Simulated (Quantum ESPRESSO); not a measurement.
# TePb (Fm-3m): modes at Γ and the response to a field, part 2 of 3

Which modes does TePb (Fm-3m) have at the zone centre?

Quantum ESPRESSO 7.5; DFT LDA, scalar-relativistic, plane waves, PseudoDojo norm-conserving pseudopotentials.

So far. Step 2 (A first look): A gap of 0.66 eV opens on this mesh, so the crystal is taken as an insulator; the start stands at -1.7 GPa. Step 4 (Ground state): The cell stands at 0.0060 GPa, close enough for phonons.

## Step 5: Linear response at Γ

At q = 0 one unit cell holds all displacements; symmetry groups them into irreducible representations that are solved one by one. The response to a field gives ε∞ and the Born charges, which polar modes need.

ph.in

```
phonons
&INPUTPH
  prefix = 'x'
  outdir = './tmp'
  fildyn = 'g.dyn'
  tr2_ph = 1.0d-18
  epsil  = .true.
/
0.000000000000 0.000000000000 0.000000000000
```

Run with:

```
$ OMP_NUM_THREADS=1 mpirun -n 4 ph.x -nk 4 -in ph.in > ph.out
```

Output:

```text
[banners, grids, parts of the stress and lines that vanish by symmetry left out]
[banner, memory and clock lines left out]
Program PHONON v.7.5

     ./tmp/x.save/

     IMPORTANT: XC functional enforced from input :
     Exchange-correlation= PW
                           (   1   4   0   0   0   0   0)
     Any further DFT definition will be discarded
     Please, verify this is what you really want

     G-vector sticks info

     Reading collected, re-writing distributed wavefunctions in ./tmp/

     Number and degeneracy of irreps per q-point
       N         xq(1)         xq(2)         xq(3)   N irreps
       1   0.000000000   0.000000000   0.000000000       2
        3   3

     Calculation of q =    0.0000000   0.0000000   0.0000000

     phonons

     bravais-lattice index     =            2
     lattice parameter (alat)  =      12.0573  a.u.
     unit-cell volume          =     438.2163 (a.u.)^3
     number of atoms/cell      =            2
     number of atomic types    =            2
     kinetic-energy cut-off    =      90.0000  Ry
     charge density cut-off    =     360.0000  Ry
     convergence threshold     =      1.0E-18
     beta                      =       0.7000
     number of iterations used =            4
     Exchange-correlation= PW
                           (   1   4   0   0   0   0   0)

     celldm(1)=   12.05728  celldm(2)=    0.00000  celldm(3)=    0.00000
     celldm(4)=    0.00000  celldm(5)=    0.00000  celldm(6)=    0.00000

     crystal axes: (cart. coord. in units of alat)
               a(1) = ( -0.5000  0.0000  0.5000 )
               a(2) = (  0.0000  0.5000  0.5000 )
               a(3) = ( -0.5000  0.5000  0.0000 )

     reciprocal axes: (cart. coord. in units 2 pi/alat)
               b(1) = ( -1.0000 -1.0000  1.0000 )
               b(2) = (  1.0000  1.0000  1.0000 )
               b(3) = ( -1.0000  1.0000 -1.0000 )

     Atoms inside the unit cell:

     Cartesian axes

     site n.  atom      mass           positions (alat units)
        1  Te    127.6000   tau(    1) = (   -0.50000    0.50000    0.50000  )
        2  Pb    207.2000   tau(    2) = (    0.00000    0.00000    0.00000  )

     Computing dynamical matrix for
                    q = (   0.0000000   0.0000000   0.0000000 )

     49 Sym.Ops. (with q -> -q+G )

     G cutoff = 1325.6893  (  50629 G-vectors)     FFT grid: ( 54, 54, 54)
     number of k points=    29
                       cart. coord. in units 2pi/alat
        k(    1) = (   0.0000000   0.0000000   0.0000000), wk =   0.0039062
        k(    2) = (  -0.1250000   0.1250000  -0.1250000), wk =   0.0312500
        k(    3) = (  -0.2500000   0.2500000  -0.2500000), wk =   0.0312500
        [... further k-points left out ...]

     PseudoPot. # 1 for Te read from file:
     ./pseudo/Te.upf
     Pseudo is Norm-conserving + core correction, Zval = 16.0
     Using radial grid of 1278 points,  6 beta functions with:
                l(1) =   0
                l(2) =   0
                l(3) =   1
                l(4) =   1
                l(5) =   2
                l(6) =   2

     PseudoPot. # 2 for Pb read from file:
     ./pseudo/Pb.upf
     Pseudo is Norm-conserving + core correction, Zval = 14.0
     Using radial grid of 1638 points,  6 beta functions with:
                l(1) =   0
                l(2) =   0
                l(3) =   1
                l(4) =   1
                l(5) =   2
                l(6) =   2

     Mode symmetry, O_h (m-3m)  point group:

     Electric field:
     Dielectric constant
     Born effective charges as d Force / d E

     Atomic displacements:
     There are    2 irreducible representations

     Representation     1      3 modes -  To be done

     Representation     2      3 modes -  To be done

     Alpha used in Ewald sum =   2.8000

     Electric Fields Calculation

      iter #   1   av.it.:   7.3
      thresh= 1.000E-02 alpha_mix =  0.700 |ddv_scf|^2 =  1.255E-07

      iter #   2   av.it.:  14.4
      thresh= 3.542E-05 alpha_mix =  0.700 |ddv_scf|^2 =  5.132E-08

      iter #   3   av.it.:  13.9
      thresh= 2.265E-05 alpha_mix =  0.700 |ddv_scf|^2 =  1.197E-09

      iter #   4   av.it.:  14.5
      thresh= 3.460E-06 alpha_mix =  0.700 |ddv_scf|^2 =  6.926E-11

      iter #   5   av.it.:  14.2
      thresh= 8.322E-07 alpha_mix =  0.700 |ddv_scf|^2 =  3.669E-12

      iter #   6   av.it.:  14.2
      thresh= 1.915E-07 alpha_mix =  0.700 |ddv_scf|^2 =  6.036E-15

      iter #   7   av.it.:  14.4
      thresh= 7.769E-09 alpha_mix =  0.700 |ddv_scf|^2 =  2.965E-17

      iter #   8   av.it.:  14.4
      thresh= 5.445E-10 alpha_mix =  0.700 |ddv_scf|^2 =  1.069E-18

      iter #   9   av.it.:  14.3
      thresh= 1.034E-10 alpha_mix =  0.700 |ddv_scf|^2 =  4.497E-21

     End of electric fields calculation

          Dielectric constant in cartesian axis

          (      34.580398033      -0.000000000      -0.000000000 )
          (      -0.000000000      34.580398033       0.000000000 )
          (      -0.000000000       0.000000000      34.580398033 )

          Effective charges (d Force / dE) in cartesian axis without acoustic sum rule applied (asr)

           atom    1  Te    Mean Z*:       -5.90100
      Ex  (       -5.90100       -0.00000       -0.00000 )
      Ey  (       -0.00000       -5.90100       -0.00000 )
      Ez  (       -0.00000       -0.00000       -5.90100 )
           atom    2  Pb    Mean Z*:        5.84583
      Ex  (        5.84583        0.00000        0.00000 )
      Ey  (       -0.00000        5.84583       -0.00000 )
      Ez  (        0.00000       -0.00000        5.84583 )

          Effective charges Sum: Mean:       -0.05517
             -0.05517       -0.00000        0.00000
             -0.00000       -0.05517       -0.00000
              0.00000       -0.00000       -0.05517

          Effective charges (d Force / dE) in cartesian axis with asr applied:
           atom    1  Te    Mean Z*:       -5.87341
      E*x (       -5.87341       -0.00000       -0.00000 )
      E*y (       -0.00000       -5.87341        0.00000 )
      E*z (       -0.00000        0.00000       -5.87341 )
           atom    2  Pb    Mean Z*:        5.87341
      E*x (        5.87341        0.00000        0.00000 )
      E*y (        0.00000        5.87341       -0.00000 )
      E*z (        0.00000        0.00000        5.87341 )

     Representation #   1 modes #   1   2   3

     Self-consistent Calculation

      iter #   1   av.it.:   8.1
      thresh= 1.000E-02 alpha_mix =  0.700 |ddv_scf|^2 =  1.102E-06

      iter #   2   av.it.:  14.4
      thresh= 1.050E-04 alpha_mix =  0.700 |ddv_scf|^2 =  7.204E-07

      iter #   3   av.it.:  14.0
      thresh= 8.488E-05 alpha_mix =  0.700 |ddv_scf|^2 =  7.104E-10

      iter #   4   av.it.:  14.3
      thresh= 2.665E-06 alpha_mix =  0.700 |ddv_scf|^2 =  4.753E-11

      iter #   5   av.it.:  14.8
      thresh= 6.894E-07 alpha_mix =  0.700 |ddv_scf|^2 =  1.809E-12

[...]
End of self-consistent calculation

     Convergence has been achieved

     Representation #   2 modes #   4   5   6

     Self-consistent Calculation

[...]
iter #   3   av.it.:  14.3
      thresh= 8.499E-05 alpha_mix =  0.700 |ddv_scf|^2 =  5.756E-09

      iter #   4   av.it.:  14.3
      thresh= 7.587E-06 alpha_mix =  0.700 |ddv_scf|^2 =  9.283E-11

      iter #   5   av.it.:  14.4
      thresh= 9.635E-07 alpha_mix =  0.700 |ddv_scf|^2 =  3.638E-13

      iter #   6   av.it.:  14.3
      thresh= 6.031E-08 alpha_mix =  0.700 |ddv_scf|^2 =  5.781E-15

      iter #   7   av.it.:  14.1
      thresh= 7.603E-09 alpha_mix =  0.700 |ddv_scf|^2 =  1.309E-16

      iter #   8   av.it.:  13.7
      thresh= 1.144E-09 alpha_mix =  0.700 |ddv_scf|^2 =  2.995E-18

      iter #   9   av.it.:  14.4
      thresh= 1.731E-10 alpha_mix =  0.700 |ddv_scf|^2 =  3.211E-20

     End of self-consistent calculation

     Convergence has been achieved

     Number of q in the star =    1
     List of q in the star:
          1   0.000000000   0.000000000   0.000000000

          Dielectric constant in cartesian axis

          (      34.580398033      -0.000000000      -0.000000000 )
          (      -0.000000000      34.580398033       0.000000000 )
          (      -0.000000000       0.000000000      34.580398033 )

          Effective charges (d Force / dE) in cartesian axis without acoustic sum rule applied (asr)

           atom    1  Te    Mean Z*:       -5.90100
      Ex  (       -5.90100       -0.00000       -0.00000 )
      Ey  (       -0.00000       -5.90100       -0.00000 )
      Ez  (       -0.00000       -0.00000       -5.90100 )
           atom    2  Pb    Mean Z*:        5.84583
      Ex  (        5.84583        0.00000        0.00000 )
      Ey  (       -0.00000        5.84583       -0.00000 )
      Ez  (        0.00000       -0.00000        5.84583 )

          Effective charges Sum: Mean:       -0.05517
             -0.05517       -0.00000        0.00000
             -0.00000       -0.05517       -0.00000
              0.00000       -0.00000       -0.05517

          Effective charges (d Force / dE) in cartesian axis with asr applied:
           atom    1  Te    Mean Z*:       -5.87341
      E*x (       -5.87341       -0.00000       -0.00000 )
      E*y (       -0.00000       -5.87341        0.00000 )
      E*z (       -0.00000        0.00000       -5.87341 )
           atom    2  Pb    Mean Z*:        5.87341
      E*x (        5.87341        0.00000        0.00000 )
      E*y (        0.00000        5.87341       -0.00000 )
      E*z (        0.00000        0.00000        5.87341 )

     Diagonalizing the dynamical matrix

     q = (    0.000000000   0.000000000   0.000000000 )

 **************************************************************************
     freq (    1) =       0.027662 [THz] =       0.922699 [cm-1]
     freq (    2) =       0.027662 [THz] =       0.922699 [cm-1]
     freq (    3) =       0.027662 [THz] =       0.922699 [cm-1]
     freq (    4) =       1.344238 [THz] =      44.838956 [cm-1]
     freq (    5) =       1.344238 [THz] =      44.838956 [cm-1]
     freq (    6) =       1.344238 [THz] =      44.838956 [cm-1]
 **************************************************************************

     Mode symmetry, O_h (m-3m)  point group:

     freq (   1-   3) =          0.9  [cm-1]   --> T_1u G_15  G_4- I
     freq (   4-   6) =         44.8  [cm-1]   --> T_1u G_15  G_4- I
```

Elapsed: 22 min, on 4 MPI ranks of Arm Neoverse N1, shared host.

This step gave:

| Quantity | Value |
| --- | --- |
| miss of the charge sum rule | 0.05517 e |
| largest acoustic frequency at the zone centre before the sum rule | 0.92 cm⁻¹ |
| highest optical zone-centre mode (no LO-TO term) | 44.84 cm⁻¹ |
| lowest optical zone-centre mode | 44.84 cm⁻¹ |
| mean high-frequency dielectric constant | 34.58 |
| largest Born charge in size (third of the trace) | 5.901 e |

Born charge (rows field, columns displacement), before the sum rule (e), principal values of the symmetric part by kind of site:

```tsv
atom	atoms with these values	low	middle	high	mean
Te1	1	-5.90	-5.90	-5.90	-5.90
Pb2	1	5.85	5.85	5.85	5.85
```

In full for Te1:

```
-5.90  0.00  0.00
 0.00 -5.90  0.00
 0.00  0.00 -5.90
```

High-frequency dielectric tensor:

```
34.58  0.00  0.00
 0.00 34.58  0.00
 0.00  0.00 34.58
```

The acoustic modes at Γ come out as far as 0.9 cm⁻¹ from zero, where they should vanish, a small numerical error; the Born charges miss their sum rule by 0.055 e, too much: mesh or cutoff is short for the field response.

## Step 6: Zone-centre analysis

A rigid shift of the crystal must cost nothing, but grids and finite bases break this; the acoustic sum rule is imposed before the matrix is diagonalised again. With Born charges the intensities follow, and the static dielectric tensor.

dynmat.in

```
&INPUT
  fildyn = 'g.dyn'
  asr    = 'simple'
  fileig = 'dynmat.eig'
  lperm  = .true.
/
```

Run with:

```
$ dynmat.x -in dynmat.in > dynmat.out
```

Output:

```text
[banner, memory and clock lines left out]
Program DYNMAT v.7.5

     Reading Dynamical Matrix from file g.dyn
     ...Force constants read
     ...epsilon and Z* read
     A direction for q was not specified:TO-LO splitting will be absent

     Polarizability (A^3 units)
     multiply by 0.082011 for Clausius-Mossotti correction
       173.527327   -0.000000   -0.000000
        -0.000000  173.527327    0.000000
        -0.000000    0.000000  173.527327

     IR activities are in (D/A)^2/amu units

# mode   [cm-1]    [THz]      IR
    1      0.00    0.0000    0.0000
    2      0.00    0.0000    0.0000
    3      0.00    0.0000    0.0000
    4     44.82    1.3436   10.0785
    5     44.82    1.3436   10.0785
    6     44.82    1.3436   10.0785

Electronic dielectric permittivity tensor (relative, adimensional)
        34.580398   -0.000000   -0.000000
        -0.000000   34.580398    0.000000
        -0.000000    0.000000   34.580398

 ... with zone-center polar mode contributions
       199.390545    0.000000    0.000000
         0.000000  199.390545    0.000000
         0.000000    0.000000  199.390545
```

The job ended after 0.5 s (1 thread).

Read from the output:

```
highest optical zone-centre mode (no LO-TO term) : 44.82 cm⁻¹
lowest optical zone-centre mode                  : 44.82 cm⁻¹
mean static dielectric constant                  : 199.4
```

Unit eigenvectors of the mass-weighted matrix after the sum rule; no LO-TO term. Modes at Γ, with each element's share of the kinetic energy:

```tsv
mode	frequency (cm⁻¹)	symmetry	Te %	Pb %
1	0.0	acoustic	38	62
2	0.0	acoustic	38	62
3	0.0	acoustic	38	62
4	44.8	T1u	62	38
5	44.8	T1u	62	38
6	44.8	T1u	62	38
```

Displacements in mode 5 (44.8 cm⁻¹), the largest set to 1:
```
Te1  0.00  0.00  1.00
Pb2  0.00  0.00 -0.62
```

Degenerate modes summed, no LO-TO term. Lines of the infrared spectrum (strongest = 100):

```tsv
position (cm⁻¹)	lines merged	label	IR intensity, relative
45	3	T1u	100
```

Static dielectric tensor (ions relaxed, fixed cell):

```
199.4   0.0   0.0
  0.0 199.4   0.0
  0.0   0.0 199.4
```

The rule moves no optical mode by more than 0.1 cm⁻¹.

## Step 7: The LO-TO splitting (1 0 0)

A longitudinal polar mode sets up a macroscopic field that stiffens it; the term hangs on the direction from which q goes to zero.

dynmat.in

```
&INPUT
  fildyn = 'g.dyn'
  asr    = 'simple'
  fileig = 'dynmat.eig'
  q(1)   = 1.0
  q(2)   = 0.0
  q(3)   = 0.0
/
```

Run with:

```
$ dynmat.x -in dynmat.in > dynmat.out
```

Output:

```text
[banner, memory and clock lines left out]
Program DYNMAT v.7.5

     Reading Dynamical Matrix from file g.dyn
     ...Force constants read
     ...epsilon and Z* read

     Polarizability (A^3 units)
     multiply by 0.082011 for Clausius-Mossotti correction
       173.527327   -0.000000   -0.000000
        -0.000000  173.527327    0.000000
        -0.000000    0.000000  173.527327

     IR activities are in (D/A)^2/amu units

# mode   [cm-1]    [THz]      IR
    1     -0.00   -0.0000    0.0000
    2     -0.00   -0.0000    0.0000
    3      0.00    0.0000    0.0000
    4     44.82    1.3436   10.0785
    5     44.82    1.3436   10.0785
    6    107.62    3.2262   10.0785
```

It took 0.49 s on 1 thread.

Numbers from this step:

```
highest mode moved by the LO-TO term : 107.6 cm⁻¹
```

Zone-centre frequencies as printed; negative means imaginary. Modes:

```tsv
mode	frequency (cm⁻¹)
1	0
2	0
3	0
4	44.82
5	44.82
6	107.6
```

The field moves one mode, from 45 to 108 cm⁻¹; the others stay.

## Step 8: Self-consistent run for the response, volume × 0.94

Bonds stiffen under compression, so frequencies follow the volume; the atoms are not relaxed anew.

scf.in

```
&CONTROL
  calculation = 'scf'
  prefix      = 'x'
  outdir      = './tmp'
  pseudo_dir  = './pseudo'
  tprnfor     = .true.
  tstress     = .true.
/
&SYSTEM
  ibrav       = 2
  celldm(1)   = 11.81114809
  nat         = 2
  ntyp        = 2
  ecutwfc     = 90.0
  occupations = 'fixed'
  nbnd        = 17
/
&ELECTRONS
  conv_thr         = 1.0d-12
  mixing_beta      = 0.7
  electron_maxstep = 100
/
ATOMIC_SPECIES
 Te    127.6000  Te.upf
 Pb    207.2000  Pb.upf
ATOMIC_POSITIONS crystal
 Te     0.500000000   0.500000000   0.500000000
 Pb     0.000000000   0.000000000   0.000000000
K_POINTS automatic
 8 8 8 0 0 0
```

Run with:

```
$ OMP_NUM_THREADS=1 mpirun -n 4 pw.x -nk 4 -in scf.in > scf.out
```

Output:

```text
[banners, grids, parts of the stress and lines that vanish by symmetry left out]
[banner, memory and clock lines left out]
Program PWSCF v.7.5

[...]
kinetic-energy cutoff     =      90.0000  Ry
     charge density cutoff     =     360.0000  Ry
     scf convergence threshold =      1.0E-12
[...]
Exchange-correlation= SLA  PW   NOGX NOGC
                           (   1   4   0   0   0   0   0)
[...]
48 Sym. Ops., with inversion, found
[...]
number of k points=    29
[...]
End of self-consistent calculation
[...]
highest occupied, lowest unoccupied level (ev):    10.4265   10.8521
!    total energy              =    -349.83746105 Ry
[...]
convergence has been achieved in  11 iterations
[...]
atom    1 type  1   force =     0.00000000   -0.00000000    0.00000000
     atom    2 type  2   force =     0.00000000    0.00000000   -0.00000000
     Total force =     0.000000     Total SCF correction =     0.000000
[...]
total   stress  (Ry/bohr**3)                   (kbar)     P=       34.95
[...]
XML data file, charge density, pseudopotentials, collected wavefunctions
```

Run time: 45 s. Hardware: 4 MPI ranks; 3 min of CPU time.

This step gave:

```
volume per atom   : 30.52 Å³
pressure          : 3.495 GPa
gap on the k-mesh : 0.4256 eV
```

## Step 9: Zone-centre response, volume × 0.94

It starts from a fresh copy of the ground state of step 8.

Changes to ph.in since step 5:

```diff
@@ -4,3 +4,3 @@
   outdir = './tmp'
-  fildyn = 'g.dyn'
+  fildyn = 's.dyn'
   tr2_ph = 1.0d-18
```

Run with:

```
$ OMP_NUM_THREADS=1 mpirun -n 4 ph.x -nk 4 -in ph.in > ph.out
```

Output:

```text
[banners, grids, parts of the stress and lines that vanish by symmetry left out]
[banner, memory and clock lines left out]
Program PHONON v.7.5

     ./tmp/x.save/

     IMPORTANT: XC functional enforced from input :
     Exchange-correlation= PW
                           (   1   4   0   0   0   0   0)
     Any further DFT definition will be discarded
     Please, verify this is what you really want

     G-vector sticks info

     Reading collected, re-writing distributed wavefunctions in ./tmp/

     Number and degeneracy of irreps per q-point
       N         xq(1)         xq(2)         xq(3)   N irreps
       1   0.000000000   0.000000000   0.000000000       2
        3   3

     Calculation of q =    0.0000000   0.0000000   0.0000000

     phonons

     bravais-lattice index     =            2
     lattice parameter (alat)  =      11.8111  a.u.
     unit-cell volume          =     411.9233 (a.u.)^3
     number of atoms/cell      =            2
     number of atomic types    =            2
     kinetic-energy cut-off    =      90.0000  Ry
     charge density cut-off    =     360.0000  Ry
     convergence threshold     =      1.0E-18
     beta                      =       0.7000
     number of iterations used =            4
     Exchange-correlation= PW
                           (   1   4   0   0   0   0   0)

     celldm(1)=   11.81115  celldm(2)=    0.00000  celldm(3)=    0.00000
     celldm(4)=    0.00000  celldm(5)=    0.00000  celldm(6)=    0.00000

     crystal axes: (cart. coord. in units of alat)
               a(1) = ( -0.5000  0.0000  0.5000 )
               a(2) = (  0.0000  0.5000  0.5000 )
               a(3) = ( -0.5000  0.5000  0.0000 )

     reciprocal axes: (cart. coord. in units 2 pi/alat)
               b(1) = ( -1.0000 -1.0000  1.0000 )
               b(2) = (  1.0000  1.0000  1.0000 )
               b(3) = ( -1.0000  1.0000 -1.0000 )

     Atoms inside the unit cell:

     Cartesian axes

     site n.  atom      mass           positions (alat units)
        1  Te    127.6000   tau(    1) = (   -0.50000    0.50000    0.50000  )
        2  Pb    207.2000   tau(    2) = (    0.00000    0.00000    0.00000  )

     Computing dynamical matrix for
                    q = (   0.0000000   0.0000000   0.0000000 )

     49 Sym.Ops. (with q -> -q+G )

     G cutoff = 1272.1168  (  47591 G-vectors)     FFT grid: ( 54, 54, 54)
     number of k points=    29
                       cart. coord. in units 2pi/alat
        k(    1) = (   0.0000000   0.0000000   0.0000000), wk =   0.0039062
        k(    2) = (  -0.1250000   0.1250000  -0.1250000), wk =   0.0312500
        k(    3) = (  -0.2500000   0.2500000  -0.2500000), wk =   0.0312500
        [... further k-points left out ...]

     PseudoPot. # 1 for Te read from file:
     ./pseudo/Te.upf
     Pseudo is Norm-conserving + core correction, Zval = 16.0

     PseudoPot. # 2 for Pb read from file:
     ./pseudo/Pb.upf
     Pseudo is Norm-conserving + core correction, Zval = 14.0

     Mode symmetry, O_h (m-3m)  point group:

     Electric field:
     Dielectric constant
     Born effective charges as d Force / d E

     Atomic displacements:
     There are    2 irreducible representations

     Representation     1      3 modes -  To be done

     Representation     2      3 modes -  To be done

     Alpha used in Ewald sum =   2.8000

     Electric Fields Calculation

      iter #   1   av.it.:   7.3
      thresh= 1.000E-02 alpha_mix =  0.700 |ddv_scf|^2 =  1.460E-07
```

Wall time 2 min (4 MPI ranks).

The run was cut off at its time limit.

(Part 2 of 3 ends here.)

[Host names and launcher messages were left out of these logs when they were recorded.]

[Logs are printed without paths, hosts, clocks, repeated set-up lines and the standing remarks that a program may print on its own settings, such as how far it seeks lower states.]

[Hosts, paths, dates, database ids (printed as entryN), source tags and the programs' standing remarks are cut or masked in the printed files.]
